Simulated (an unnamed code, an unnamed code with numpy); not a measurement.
# RbO: doping and the phonons, part 3 of 3

Wanted: phonon shifts of RbO against carrier density. The cell was relaxed beforehand at this level; its volume lies 9.3 % under that of the starting entry.

unnamed code; DFT LDA, scalar-relativistic, plane waves, PAW.

So far. Step 9 (Ground state, charge 0 e/cell): At this level the gap is 1.77 eV on the k-mesh of the self-consistent run, which can miss the band edges. The relaxed cell has a, b, c = 4.062, 5.811, 6.832 Å (conventional setting).

The database entry behind the starting cell has ideal inner coordinates that were not refined, so it need not match the best structure at ambient conditions.

**14. Phonons, charge 0.16 e/cell**

Contents of input.yaml:

```yaml
crystal:
  lattice:
    - [-2.0309312939, 2.9054242123, 3.4159227555]
    - [2.0309312939, -2.9054242123, 3.4159227555]
    - [2.0309312939, 2.9054242123, -3.4159227555]
  atoms:
    - { symbol: Rb, position: [0.7460628098, 0.7460628098, 0.0] }
    - { symbol: Rb, position: [0.2539371902, 0.2539371902, 0.0] }
    - { symbol: O, position: [0.6265324781, 0.0, 0.6265324781] }
    - { symbol: O, position: [0.3734675219, 0.0, 0.3734675219] }
total_charge: 0.16
kpoints:
  mp_grid: { grid: [10, 10, 10] }
hamiltonian:
  xc: lda
scf:
  occupations: { method: fermi_dirac, width: 0.026 }
  n_extra_bands: 10
output:
  eigenvalues: true
phonons:
  method: dfpt
```

Run with:

```sh
> dft run input.yaml --threads 4 --pin off --max-ram 8192MiB --backend cpu --events-out ev --progress --plain --runs-dir out
```

Numbers of over 12 decimals in the logs are rounded to 6 here.

The program printed:

```text
[...]
Crystal: 4 atoms, lattice volume = 80.626 Å³
Basis set: ecut = 420 eV, 1585 PW (Γ), exchange–correlation on 72×72×72 points (8 copies of the dense FFT grid, shifted against one another)
Bands: 25, of which v1, the nominal top of the filled ones, is band 15 counted from 1 (14 counted from 0)
Symmetry: 8 space group operations
k-points: 282 of 1000 (irreducible under 2 space group operations, time reversal used)
[...]
k-point 1: bands = [... 11 lower, 2.1146, 2.1149, 5.5609, 6.1531, 8.5394, 9.7407, 10.8419, 12.2213, ... 6 higher]
  k-point 2: bands = [... 11 lower, 2.1573, 2.2529, 5.5550, 5.9938, 8.8384, 10.2574, 11.2891, 12.2459, ... 6 higher]
  k-point 281: bands = [... 11 lower, 1.7492, 2.5086, 5.6760, 5.9215, 9.0845, 10.3378, 11.1248, 11.5639, ... 6 higher]
[...]
ASR residual: 5.681e-5 → 0.000e0 eV/Å²; symmetrization residual: 6.276e-7 eV/Å²
  ASR residual per site (eV/Å²): 2.95e-5 2.95e-5 5.68e-5 5.68e-5
[...]
[key lines of the parts left out:]
SCF converged after 10 iterations
Free energy (F): -7452.347801 eV
Fermi energy:    5.990001 eV
```

Wall time 37 s (4 threads of Intel Xeon 6975P-C (Granite Rapids), shared host); peak memory 1.5 GiB; 2.3 min of CPU time.

**15. Ground state, charge 0.4 e/cell**

input.yaml, as its differences from that of step 14:

```diff
@@ -10,3 +10,3 @@
     - { symbol: O, position: [0.3734675219, 0.0, 0.3734675219] }
-total_charge: 0.16
+total_charge: 0.4
 kpoints:
@@ -19,4 +19,5 @@
 output:
+  forces: true
+  stress: true
   eigenvalues: true
-phonons:
-  method: dfpt
+  populations: true
```

The program printed:

```text
[...]
Crystal: 4 atoms, lattice volume = 80.626 Å³
Basis set: ecut = 420 eV, 1585 PW (Γ)
Bands: 25, of which v1, the nominal top of the filled ones, is band 15 counted from 1 (14 counted from 0)
Symmetry: 8 space group operations
[...]
k-points: 171 of 1000
[...]
k-point 2: bands = [... 11 lower, 1.8918, 1.9470, 5.2832, 5.6493, 8.8766, 10.1779, 11.3496, 12.2332, ... 6 higher]
  k-point 170: bands = [... 11 lower, 1.4472, 2.2288, 5.3289, 5.6028, 9.2439, 10.0659, 11.1692, 11.6464, ... 6 higher]
--- Löwdin populations: 4 sites ---
  site symbol       q [e]
     0     Rb      8.1153
     1     Rb      8.1153
     2      O      6.5677
     3      O      6.5677
  spilling = 0.007900 (of n_electrons = 29.600000)
[key lines of the parts left out:]
SCF converged after 8 iterations
Free energy (F): -7453.731268 eV
Fermi energy:    5.558732 eV
P = ⅓ Tr σ = 3.3102 GPa (33.102 kbar)
```

Run time: 2.5 s. Hardware: 4 threads; peak memory 0.58 GiB; 9.2 s of CPU time.

**16. Phonons, charge 0.4 e/cell**

input.yaml, as its differences from that of step 15:

```diff
@@ -19,5 +19,4 @@
 output:
-  forces: true
-  stress: true
   eigenvalues: true
-  populations: true
+phonons:
+  method: dfpt
```

The program printed:

```text
[...]
Crystal: 4 atoms, lattice volume = 80.626 Å³
Basis set: ecut = 420 eV, 1585 PW (Γ), exchange–correlation on 72×72×72 points (8 copies of the dense FFT grid, shifted against one another)
Bands: 25, of which v1, the nominal top of the filled ones, is band 15 counted from 1 (14 counted from 0)
Symmetry: 8 space group operations
k-points: 282 of 1000 (irreducible under 2 space group operations, time reversal used)
[...]
k-point 1: bands = [... 11 lower, 1.8128, 1.8470, 5.2816, 5.8003, 8.6316, 9.6273, 10.9261, 12.3004, ... 6 higher]
  k-point 2: bands = [... 11 lower, 1.8918, 1.9470, 5.2832, 5.6494, 8.8766, 10.1779, 11.3495, 12.2332, ... 6 higher]
  k-point 281: bands = [... 11 lower, 1.4473, 2.2288, 5.3289, 5.6028, 9.2439, 10.0659, 11.1692, 11.6464, ... 6 higher]
[...]
ASR residual: 4.003e-5 → 0.000e0 eV/Å²; symmetrization residual: 6.250e-7 eV/Å²
  ASR residual per site (eV/Å²): 4.00e-5 4.00e-5 9.87e-6 9.87e-6
[...]
[key lines of the parts left out:]
SCF converged after 11 iterations
Free energy (F): -7453.731269 eV
Fermi energy:    5.558789 eV
```

Run time: 39 s. Hardware: 4 threads; peak memory 1.5 GiB.

**17. The series**

This step: DFT LDA, scalar-relativistic, plane waves, PAW (unnamed code with numpy post-processing).

At the cell of the ground state; adiabatic phonons, no LO-TO term. Series, by row:

```csv
cell charge x on a uniform background (positive: holes) (e/cell),carriers (cm^-3),pressure change (GPa),gap between the band sets (eV),Fermi level - valence top (eV),largest force component (eV/Å),highest Γ mode (cm⁻¹),lowest optical Γ mode (cm⁻¹),lowest mode off Γ (cm⁻¹)
-0.4,4.96e21,-1.28,1.635,2.424,0.5548,708.3,94.7,-
-0.16,1.98e21,-0.505,1.695,2.192,0.2313,823.2,96.8,-
-0.04,4.96e20,-0.134,1.748,1.943,0.0594,860.7,98,-
0,0,0,1.771,-,1.00e-4,873.6,98.3,-
0.04,4.96e20,0.284,1.849,-0.0933,0.1626,869,98.6,-
0.16,1.98e21,1.202,2.083,-0.2183,0.6544,854.6,99,-
0.4,4.96e21,3.309,2.519,-0.294,1.657,823.3,97,-
```

Table of frequency by cell charge x on a uniform background (positive: holes):

```csv
cell charge x on a uniform background (positive: holes) (e/cell),highest Γ mode (cm⁻¹),lowest optical Γ mode (cm⁻¹)
-0.400,708,94.7
-0.160,823,96.8
-0.040,861,98
0.000,874,98.3
0.040,869,98.6
0.160,855,99
0.400,823,97
```

**18. Outcome**

| Quantity | Value |
| --- | --- |
| cell charge x on a uniform background (positive: holes) (e/cell), first and last | -0.4 and 0.4 |
| pressure change (GPa), first and last | -1.28 and 3.309 |
| gap between the band sets (eV), first and last | 1.635 and 2.519 |
| Fermi level - valence top (eV), first and last | 2.424 and -0.294 |
| largest force component (eV/Å), first and last | 0.5548 and 1.657 |
| highest Γ mode (cm⁻¹), first and last | 708.3 and 823.3 |
| lowest optical Γ mode (cm⁻¹), first and last | 94.7 and 97 |

In words: With electrons at 5.0e21 cm⁻³ the highest zone-centre frequency falls by 18.9 %. With holes at 5.0e21 cm⁻³ the highest zone-centre frequency falls by 5.8 %. The highest zone-centre frequency goes from 874 to 823 cm⁻¹ at the last point. Frequencies are ranked by size, not followed by pattern, so where modes cross a single mode can soften far more than these figures show. In the members of the series only the zone centre was solved for the phonons. The ions stay at the places of the neutral crystal. The added charge is neutralised by a uniform background, so no dopant atoms are present, and the pressure of such a cell depends on that convention. Spin–orbit coupling is left out, which can shift and split bands of the heavier elements.

[Launcher and loader lines and one remark on files are left out of these logs.]

[Logs are printed without paths, hosts, clocks, repeated set-up lines and the standing remarks that a program may print on its own settings, such as how far it seeks lower states.]

[Hosts, paths, dates, database ids (printed as entryN), source tags and the programs' standing remarks are cut or masked in the printed files.]
